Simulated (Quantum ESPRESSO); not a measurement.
The S L₃ edge of atom 2 in CdS (Fm-3m), with 6 Cd at 2.75 Å (octahedral, site symmetry m-3m), was computed in 2 ways: excited-electron core hole (neutral cell) and no core hole. Program and functional: Quantum ESPRESSO XSpectra, LDA, Lorentzian half width 0.3 eV up to 4 eV, rising linearly to 2.5 eV at 25 eV; cells of 2 and 8 atoms (the run without a hole in the smaller).

Each run is counted from its own lowest empty level or Fermi level and scaled to a mean of 1 over its first 20 eV.

| E (eV) | run 1 | run 2 |
| --- | --- | --- |
| -2.0 | 0.04 | 0.05 |
| -1.0 | 0.06 | 0.09 |
| 0.0 | 0.21 | 0.46 |
| 1.0 | 0.66 | 0.91 |
| 2.0 | 1.01 | 1.75 |
| 3.0 | 1.62 | 0.71 |
| 4.0 | 0.91 | 0.53 |
| 5.0 | 0.69 | 0.81 |
| 6.0 | 0.87 | 0.91 |
| 7.0 | 0.97 | 0.59 |
| 8.0 | 0.71 | 0.61 |
| 9.0 | 0.59 | 0.74 |
| 10.0 | 0.71 | 0.85 |
| 11.0 | 0.87 | 0.87 |
| 12.0 | 0.93 | 0.92 |
| 13.0 | 0.97 | 1.04 |
| 14.0 | 1.06 | 1.15 |
| 15.0 | 1.19 | 1.23 |
| 16.0 | 1.28 | 1.24 |
| 17.0 | 1.30 | 1.29 |
| 18.0 | 1.34 | 1.34 |
| 19.0 | 1.39 | 1.35 |
| 20.0 | 1.39 | 1.33 |
| 21.0 | 1.39 | 1.32 |
| 22.0 | 1.39 | 1.35 |
| 23.0 | 1.41 | 1.40 |
| 24.0 | 1.45 | 1.45 |
| 25.0 | 1.50 | 1.51 |
| 26.0 | 1.56 | 1.58 |
| 27.0 | 1.63 | 1.61 |
| 28.0 | 1.68 | 1.62 |
| 29.0 | 1.70 | 1.60 |
| 30.0 | 1.67 | 1.56 |
| 31.0 | 1.62 | 1.52 |
| 32.0 | 1.58 | 1.48 |

Question: Which run is which?

Run 1: no core hole (area from −2 to 6 eV 5.8, main maxima 2.5 eV (1.58), 2.9 eV (1.64), 3.6 eV (1.86) and 7.1 eV (0.97)). Run 2: excited-electron core hole (neutral cell) (area from −2 to 6 eV 6.0, main maxima 0.5 eV (0.91), 2.0 eV (1.76), 2.5 eV (1.35) and 5.8 eV (0.96)). With each curve scaled to its own mean, the area from −2 to 6 eV with the hole is 6.0 against 5.8, and the centre of weight from −1 to 20 eV moves by -0.1 eV (first and strongest maxima below 20 eV: 2.5 eV (1.58), 2.9 eV (1.64) and 3.6 eV (1.86) without the hole, 0.5 eV (0.91), 2.0 eV (1.76), 2.5 eV (1.35) and 5.8 eV (0.96) with it); the shape changes all the same, by 26 % r.m.s.

Measured cost of this study's runs, whether or not they are used above (LDA, CdS, cutoff 43 Ry), on shared hosts:

| program | run | atoms | k-mesh | core hole | hardware | wall time |
| --- | --- | --- | --- | --- | --- | --- |
| Quantum ESPRESSO's pw.x | SCF | 2 | 8×8×8 | – | 4 MPI ranks of Intel Xeon 6975P-C (Granite Rapids) | 5.6 s |
| Quantum ESPRESSO's xspectra.x | a stored spectrum broadened anew | 2 | 9×9×9 | – | 1 thread of Intel Xeon 6975P-C (Granite Rapids) | 17 s |
| Quantum ESPRESSO's pw.x | SCF | 8 | 5×5×5 | XCH | 4 MPI ranks of Intel Xeon 6975P-C (Granite Rapids) | 29 s |
| Quantum ESPRESSO's xspectra.x | a stored spectrum broadened anew | 8 | 6×6×6 | XCH | 1 thread of Intel Xeon 6975P-C (Granite Rapids) | 6.7 s |

Each time is that of one step. Some steps read the files of earlier runs, which need not all be listed here.

[Hosts, paths, dates, database ids (printed as entryN), source tags and the programs' standing remarks are cut or masked in the printed files.]

[Lists of maxima count a maximum above −3 eV only where it reaches 4 % of the highest in the window and stands out from its surroundings by 2 % of it (1.5 % where it reaches 55 %); shoulders and weaker maxima are passed over, and of the rest the first, up to two pre-edge ones and the few strongest are named.]

[This study's Quantum ESPRESSO runs used version 7.5.]
